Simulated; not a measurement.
# LiF (Fm-3m):Pt_Li, thermodynamic levels from a 54-atom cell

Aim: at which Fermi levels does Pt_Li in LiF (Fm-3m) change its charge? The model is a cell of 54 host atoms with 1 Li taken out and 1 Pt put in.

Main program and level: unnamed code; place-levels on PBEsol runs: charge-transition levels and formation energies with image-charge correction and potential alignment at the atomic sites; PAW set soft_1.

## Step 1: Starting point

The cell holds 54 atoms: 26 Li, 27 F and 1 Pt. Cell: a = 8.499 Å, b = 8.499 Å, c = 8.499 Å, α = 60.0°, β = 60.0°, γ = 60.0°. It derives from LiF (space group Fm-3m). Nearest the centre at fractional (0.667, 0.667, 0.333): Pt51 at 0.00 Å, F28 at 2.00 Å, F34 at 2.00 Å, F32 at 2.00 Å, F44 at 2.00 Å, F46 at 2.00 Å, F50 at 2.00 Å, Li13 at 2.83 Å.

The host's dielectric constants go in as inputs: 2.09 for the electrons alone, 9.46 with the ions, from a response run on this crystal (DFPT, PBEsol) at that run's own cell.

The cell's shortest repeat is 8.5 Å.

## Step 2: What was run first

A transition level is the Fermi level at which two charge states cost the same, so each charge needs its own total energy, at its own relaxed structure.

Each atom starts 0.05 Å or so off its site in a random direction: a symmetric start keeps its symmetry, and would miss off-centre moves and Jahn–Teller distortions. Forces are taken at one point at (¼, ¼, ¼). The cell holds 1 electron more than the neutral one, with a uniform background that keeps it neutral on the whole.

The sampling was tested on the host first: at the k-points planned (1x1x1 shifted 0.25 0.25 0.25) its energy lies 0.006 eV an atom from the dense-mesh value, under the bound of 0.02 eV set for this test; that bounds the host's error, not the defect's.

One of the inputs; charge, spin and start change from state to state.

The input, qm1.relax_smeared/input.yaml:

```yaml
crystal:
  lattice:
    - [0.0, 6.00988155, 6.00988155]
    - [6.00988155, 0.0, 6.00988155]
    - [6.00988155, 6.00988155, 0.0]
  atoms:
    - { symbol: Li, position: [0.0, 0.0, 0.0] }
    - { symbol: F, position: [0.16666667, 0.16666667, 0.16666667] }
[... 6 atom lines left out ...]
    - { symbol: Li, position: [0.0, 0.33333333, 0.33333333] }
[... 3 atom lines left out ...]
    - { symbol: Li, position: [0.0, 0.66666667, 0.0] }
[... 1 atom line left out ...]
    - { symbol: Li, position: [0.0, 0.66666667, 0.33333333] }
[... 5 atom lines left out ...]
    - { symbol: Li, position: [0.33333333, 0.0, 0.33333333] }
[... 6 atom lines left out ...]
    - { symbol: F, position: [0.5, 0.5, 0.5] }
[... 3 atom lines left out ...]
    - { symbol: F, position: [0.5, 0.83333333, 0.16666667] }
    - { symbol: Li, position: [0.33333333, 0.66666667, 0.33333333] }
    - { symbol: F, position: [0.5, 0.83333333, 0.5] }
    - { symbol: Li, position: [0.33333333, 0.66666667, 0.66666667] }
[... 1 atom line left out ...]
    - { symbol: Li, position: [0.66666667, 0.0, 0.0] }
[... 1 atom line left out ...]
    - { symbol: Li, position: [0.66666667, 0.0, 0.33333333] }
    - { symbol: F, position: [0.83333333, 0.16666667, 0.5] }
[... 3 atom lines left out ...]
    - { symbol: F, position: [0.83333333, 0.5, 0.16666667] }
    - { symbol: Li, position: [0.66666667, 0.33333333, 0.33333333] }
    - { symbol: F, position: [0.83333333, 0.5, 0.5] }
    - { symbol: Li, position: [0.66666667, 0.33333333, 0.66666667] }
[... 1 atom line left out ...]
    - { symbol: Li, position: [0.66666667, 0.66666667, 0.0] }
    - { symbol: F, position: [0.83333333, 0.83333333, 0.16666667] }
    - { symbol: Pt, position: [0.66666667, 0.66666667, 0.33333333] }
[... 1 atom line left out ...]
    - { symbol: Li, position: [0.66666667, 0.66666667, 0.66666667] }
    - { symbol: F, position: [0.83333333, 0.83333333, 0.83333333] }
  host:
    repeats: [3, 3, 3]
    atoms:
      - { symbol: Li, position: [0.0, 0.0, 0.0] }
      - { symbol: F, position: [0.5, 0.5, 0.5] }
total_charge: -1
basis:
  ecutwfc: 420
  xc_grid: 2
hamiltonian:
  xc: pbesol
  pseudopotentials: { kind: paw, paw: { folder: soft_1 }, xc_functional: pbe }
kpoints:
  mp_grid: { grid: [1, 1, 1], shift: [0.25, 0.25, 0.25] }
scf:
  occupations: { method: fermi_dirac, width: 0.01 }
  max_iter: 100
output:
  forces: true
  charged_corrections:
    epsilon: 2.09
    static_epsilon: 9.46
    defect_position: [0.666667, 0.666667, 0.333333]
relax:
  f_tol: 0.02
  max_steps: 80
  random_displacement: { amplitude: 0.05, seed: 7997 }
checkpoint:
  write: "../qm1.relax_smeared.run"
  compress: false
  write_wavefunctions: true
  write_every: 100000
```

On the command line:

```console
> dft run input.yaml --threads 4 --pin off --max-ram 7536MiB --backend cpu --events-out ev --progress --plain --runs-dir out
```

Defect states can disperse in a cell of this size, so the energy is taken again at a 2×2×2 shifted mesh, on the relaxed structure.

The run of this state that the levels use, under PBEsol:

The input, qm1.point/input.yaml:

```yaml
crystal:
  checkpoint: "../qm1.relax_smeared.run"
  host: checkpoint
total_charge: -1
basis:
  ecutwfc: 420
  xc_grid: 2
hamiltonian:
  xc: pbesol
  pseudopotentials: { kind: paw, paw: { folder: soft_1 }, xc_functional: pbe }
kpoints:
  mp_grid: { grid: [2, 2, 2], shift: [0.5, 0.5, 0.5] }
scf:
  occupations: { method: fermi_dirac, width: 0.01 }
  max_iter: 100
output:
  forces: true
  eigenvalues: true
  charged_corrections:
    epsilon: 2.09
    static_epsilon: 9.46
    defect_position: [0.666667, 0.666667, 0.333333]
  eigenstates: { localisation: true }
  populations: true
  band_densities: [{ bands: [v1, v1] }, { bands: [c1, c1] }]
  write_density: true
  write_potential: true
  volumetric_format: npy
checkpoint:
  read: "../qm1.relax_smeared.run"
  write: "../qm1.point.run"
  compress: false
  write_wavefunctions: false
  write_every: 100000
```

Relaxations under PBEsol at one point at (¼, ¼, ¼); times on 4 threads of Arm Neoverse V1, shared host:

| charge | moment (μB) | occupations | outcome | steps | largest displacement against the far atoms (Å) | time |
| --- | --- | --- | --- | --- | --- | --- |
| −1 | 0 | fixed | not converged | - | - | 23 s |
| −1 | 0 | fermi-dirac | converged | 12 | 0.48 | 53 s |
| 0 | 1 | fixed | converged | 8 | 0.47 | 71 s |
| +1 | 0 | fixed | not converged | 2 | - | 43 s |
| +1 | 0 | fermi-dirac | converged | 9 | 0.47 | 42 s |
| −1 | 2 | fixed | converged | 11 | 0.49 | 90 s |
| +1 | 2 | fixed | converged | 5 | 0.15 | 34 s |

Single points under PBEsol at a 2×2×2 shifted mesh; times on 4 threads of Arm Neoverse V1, shared host:

| charge | moment (μB) | occupations | outcome | time |
| --- | --- | --- | --- | --- |
| −1 | 0 | fermi-dirac | converged | 28 s |
| 0 | 1 | fermi-dirac | converged | 55 s |
| +1 | 0 | fermi-dirac | converged | 26 s |
| −1 | 2 | fermi-dirac | converged | 54 s |
| +1 | 2 | fermi-dirac | converged | 58 s |

Distances (Å) from Pt51 to the nearest atoms after relaxation with PBEsol:

| charge | moment (μB) | 1. | 2. | 3. | 4. | 5. | 6. |
| --- | --- | --- | --- | --- | --- | --- | --- |
| −1 | 0 | F 1.96 | F 2.16 | F 2.50 | F 2.50 | F 2.50 | F 2.50 |
| −1 | 2 | F 2.30 | F 2.30 | F 2.30 | F 2.31 | F 2.49 | F 2.49 |
| 0 | 1 | F 2.15 | F 2.15 | F 2.16 | F 2.16 | F 2.47 | F 2.47 |
| +1 | 0 | F 1.99 | F 1.99 | F 1.99 | F 1.99 | F 2.47 | F 2.47 |
| +1 | 2 | F 2.16 | F 2.16 | F 2.16 | F 2.16 | F 2.16 | F 2.16 |

## Step 3: Placing the levels, PBEsol

A charged cell interacts with its images and the background, and its potential has another zero than the host's. place-levels removes the first by a point-charge model, screened by the static dielectric constant since the ions have relaxed around the charge, and the second by comparing potentials at atoms far from the defect.

The host is a run of the defect-free crystal in the same cutoffs, grids and k-points, so that basis and sampling errors cancel in part in the differences. The host is run in a cell of 2 atoms on a matching mesh. Its band edges are searched through the zone by a band path, so the gap is smaller than, or equal to, that on the mesh. Chemical potentials are energies per atom of Li (bcc) and Pt (fcc), run with the same functional and cutoff.

The input, levels.point.yaml:

```yaml
host:
  run: host.point.run
states: [qm1.point.run, q0_M1.point.run, qp1.point.run, qm1_M2.point.run, qp1_M2.point.run]
geometry_from:
  qm1.point.run: qm1.relax_smeared.run
  q0_M1.point.run: q0_M1.relax.run
  qp1.point.run: qp1.relax_smeared.run
  qm1_M2.point.run: qm1_M2.relax.run
  qp1_M2.point.run: qp1_M2.relax.run
chemical_potentials:
  Li:
    energy: -202.997011
    dataset: <sha256 of the dataset>
  Pt:
    energy: -12385.388037
    dataset: "<sha256 of the dataset>"
epsilon: 2.09
static_epsilon: 9.46
vertical:
  - { from: qm1.point.run, to: qm1.point_neutral.run }
  - { from: qp1.point.run, to: qp1.point_neutral.run }
  - { from: qm1_M2.point.run, to: qm1_M2.point_neutral.run }
  - { from: qp1_M2.point.run, to: qp1_M2.point_neutral.run }
```

On the command line:

```console
> dft place-levels levels.point.yaml -- --threads 4 --pin off --max-ram 7536MiB
```

Numbers of over 12 decimals in the logs are rounded to 6 here.

The program printed:

```text
[... repeated set-up lines and file paths are left out, and long positions are rounded to six places ...]
(+1/0) 4.187 eV above the valence edge, 4.871 eV under the conduction edge
(0/-1) 5.578 eV above the valence edge, 3.480 eV under the conduction edge
formation energy of charge +1: +5.236 eV with the Fermi level at the valence edge
formation energy of charge 0: +9.423 eV with the Fermi level at the valence edge
formation energy of charge -1: +15.001 eV with the Fermi level at the valence edge
vertical -1 to 0: no energy, since no alignment is typed
  the change from vertical[0].from (qm1.point.run) to vertical[0].to (qm1.point_neutral.run): by its potential at epsilon 2.09 it stands at 0.629 0.706 0.370, with an rms radius of about 1.8 Å (1.0 1.0 1.0 Å across the planes of the cell's vectors); [...]
vertical +1 to 0: no energy, since no alignment is typed
  the change from vertical[1].from (qp1.point.run) to vertical[1].to (qp1.point_neutral.run): by its potential at epsilon 2.09 it stands at 0.667 0.667 0.333, with an rms radius of about 1.7 Å (1.0 1.0 1.0 Å across the planes of the cell's vectors); [...]
vertical -1 to 0: no energy, since no alignment is typed
  the change from vertical[2].from (qm1_M2.point.run) to vertical[2].to (qm1_M2.point_neutral.run): by its potential at epsilon 2.09 it stands at 0.667 0.667 0.333, with an rms radius of about 2.0 Å (1.2 1.2 1.2 Å across the planes of the cell's vectors); [...]
vertical +1 to 0: no energy, since no alignment is typed
  the change from vertical[3].from (qp1_M2.point.run) to vertical[3].to (qp1_M2.point_neutral.run): by its potential at epsilon 2.09 it stands at 0.666 0.667 0.333, with an rms radius of about 1.7 Å (1.0 1.0 1.0 Å across the planes of the cell's vectors); [...]
  edges by pbesol, gap 9.057 eV; the host is sampled to repeats of 17.00 Å
  the defect's cells are sampled to repeats of 17.00 Å, like sampling
  charge +1: -39355.3052 eV with its correction of +1.094 eV, at epsilon 9.46, aligned at sites: +0.8039 eV, mean over 21 atomic sites at or beyond 4.25 Å from the defect at [0.6667, 0.6667, 0.3333], with +0.000000 for the charge's moments and without [...]
  charge 0: +0.000 eV for its dipole among its images, +0.000 omitted
  charge -1: -39343.5477 eV with its correction of -0.468 eV, at epsilon 9.46, aligned at sites: +0.7586 eV, mean over 21 atomic sites at or beyond 4.25 Å from the defect at [0.6667, 0.6667, 0.3333], with +0.000000 for the charge's moments and without [...]
  charge +1: states[2] (qp1.point.run) stands 0.015 eV higher, with a moment of 0.00 μB against 2.00
  charge -1: states[3] (qm1_M2.point.run) stands 1.019 eV higher, with a moment of 2.00 μB against 0.00
  of states[4] (qp1_M2.point.run): its alignment with the host at atomic sites is doubtful: the cell is too small to show whether the defect's potential has decayed: take a larger one
  of states[1] (q0_M1.point.run): its alignment with the host at atomic sites is doubtful: the cell is too small to show whether the defect's potential has decayed: take a larger one
  of states[0] (qm1.point.run): its alignment with the host at atomic sites is doubtful: the cell is too small to show whether the defect's potential has decayed: take a larger one; [...]
  of states[2] (qp1.point.run): its alignment with the host at atomic sites is doubtful: the cell is too small to show whether the defect's potential has decayed: take a larger one
  of states[3] (qm1_M2.point.run): its alignment with the host at atomic sites is doubtful: the cell is too small to show whether the defect's potential has decayed: take a larger one; [...]
  of vertical[2].from (qm1_M2.point.run): its moments are held at its close (magnetization.spin_locking), by a field of 0.288 eV a Bohr magneton, and its energy and levels are of the state that this holds: a run that lets them go can end lower; [...]
  of vertical[2].to (qm1_M2.point_neutral.run): it set out from the moments of a save, which an earlier run chose (saved_moments_taken)
  vertical[3].to (qp1_M2.point_neutral.run): levels filled in part (TS 0.010 eV): its energy is of no whole electron's
  of vertical[3].to (qp1_M2.point_neutral.run): it set out from the moments of a save, which an earlier run chose (saved_moments_taken)
```

Wall time 0.55 s (4 threads of Arm Neoverse V1, shared host).

Levels between the charges placed, in eV above the valence top:

|  | gap (eV) | (+1/0) | (0/−1) |
| --- | --- | --- | --- |
| PBEsol | 9.06 | 4.19 | 5.58 |

Corrections by state:

| charge | moment (μB) | image terms and alignment (eV) | band filling (eV) | ε used | over the lowest of its charge, as the program ranks them, band filling apart (eV) |
| --- | --- | --- | --- | --- | --- |
| +1 | 2.0 | 1.094 | - | 9.46 | 0.000 |
| 0 | 1.0 | 0.000 | - | - | 0.000 |
| −1 | 0.0 | -0.468 | - | 9.46 | 0.000 |
| +1 | 0.0 | 1.081 | - | 9.46 | 0.015 |
| −1 | 2.0 | -0.485 | - | 9.46 | 1.019 |

The charged structures listed were also run neutral, and place-levels reads from each pair, by the potential or the spins, how wide the charge is by which they differ; that can be the carrier of either run.

| charge | rms radius (Å) | spread where it is widest against the cell (Å) | wide from (Å) | reading |
| --- | --- | --- | --- | --- |
| +1 | 1.7 | 0.98 | 1.20 | narrow |
| −1 | 1.8 | 1.03 | 1.20 | narrow |

The neutral runs of these pairs need not share the spin of the lowest neutral state, and very wide values only mean spread over the cell.

From the program's caveats on the states, each cut to its opening words:

- charge +1 (2 μB), 0 (1 μB), −1, +1, −1 (2 μB): its alignment with the host at atomic sites is doubtful: the cell is too small to show whether the defect's potential has decayed: take a larger one
- charge −1: the far atoms show a dipole or second moment of the defect's charge, for which the correction takes or leaves out 0.67 eV: further moments aren't read, and the [...]
- charge −1 (2 μB): its moments are held at its close (magnetization.spin_locking), by a field of 0.288 eV a Bohr magneton, and its energy and levels are of the state that this [...]

Chemical potentials of the elements' reference phases, run alike. Formation energies (elemental references), with the Fermi level at the valence top and at the conduction bottom (gap 9.06 eV):

| charge | at valence top (eV) | at conduction bottom (eV) | correction included (eV) |
| --- | --- | --- | --- |
| +1 | 5.24 | 14.29 | 1.09 |
| 0 | 9.42 | 9.42 | 0.00 |
| −1 | 15.00 | 5.94 | -0.47 |

```tsv
Fermi level (eV)	lowest formation energy (eV)
0.00	5.24
0.82	6.06
1.65	6.88
2.47	7.70
3.29	8.53
4.11	9.35
4.94	9.42
5.77	9.23
6.59	8.41
7.41	7.59
8.23	6.77
9.06	5.94
```

## Step 4: Summary of results

| Quantity | Value |
| --- | --- |
| gap of the host | 9.06 eV (PBEsol) |
| level (plus 1/0) | 4.19 eV above the valence top |
| level (0/minus 1) | 5.58 eV above the valence top |
| lowest of the charges placed, just above the valence top (0.02 eV) | +1 |
| lowest of the charges placed, just below the conduction bottom (0.02 eV) | −1 |
| lowest formation energy at mid-gap of the charges run, elemental references | 9.42 eV |

What this shows: Of the charges placed (−1, 0 and +1), the lowest changes at 4.19 eV (+1/0) and 5.58 eV (0/−1) above the valence top, in a gap of 9.06 eV. Charges above +1 and below −1 were not placed, so these runs say nothing of levels that involve them. States placed: +1 at 2 μB and 0 μB; 0 at 1 μB; −1 at 0 μB and 2 μB. Other spin states or structures, where not listed, weren't placed. Pt is taken at its element; compounds, which aren't counted here, bound the chemical potentials and would shift these formation energies. The program doubts the alignment of potentials for at least one state, a sign that the cell is small. Limits: the images are only 8.5 Å apart; PBEsol makes the gap too small and tends to spread out bound carriers; where a gas molecule sets a chemical potential or the host's formation energy, its binding is uncorrected; spin–orbit coupling, which can matter with heavy atoms, is left out.

[Logs are printed without paths, hosts, clocks, repeated set-up lines and the standing remarks that a program may print on its own settings, such as how far it seeks lower states.]

[Hosts, paths, dates, database ids (printed as entryN), source tags and the programs' standing remarks are cut or masked in the printed files.]

[Where a table of states has a column of steps, it counts the stored structures, which are thinned; the runs took as many ionic steps or more.]

[A defect's name tells the site on which it was built; relaxed atoms can leave that site.]

[For some hosts the program warned that the k-mesh of the response run may be too coarse for force constants and the static dielectric constant; such warnings are not shown here.]
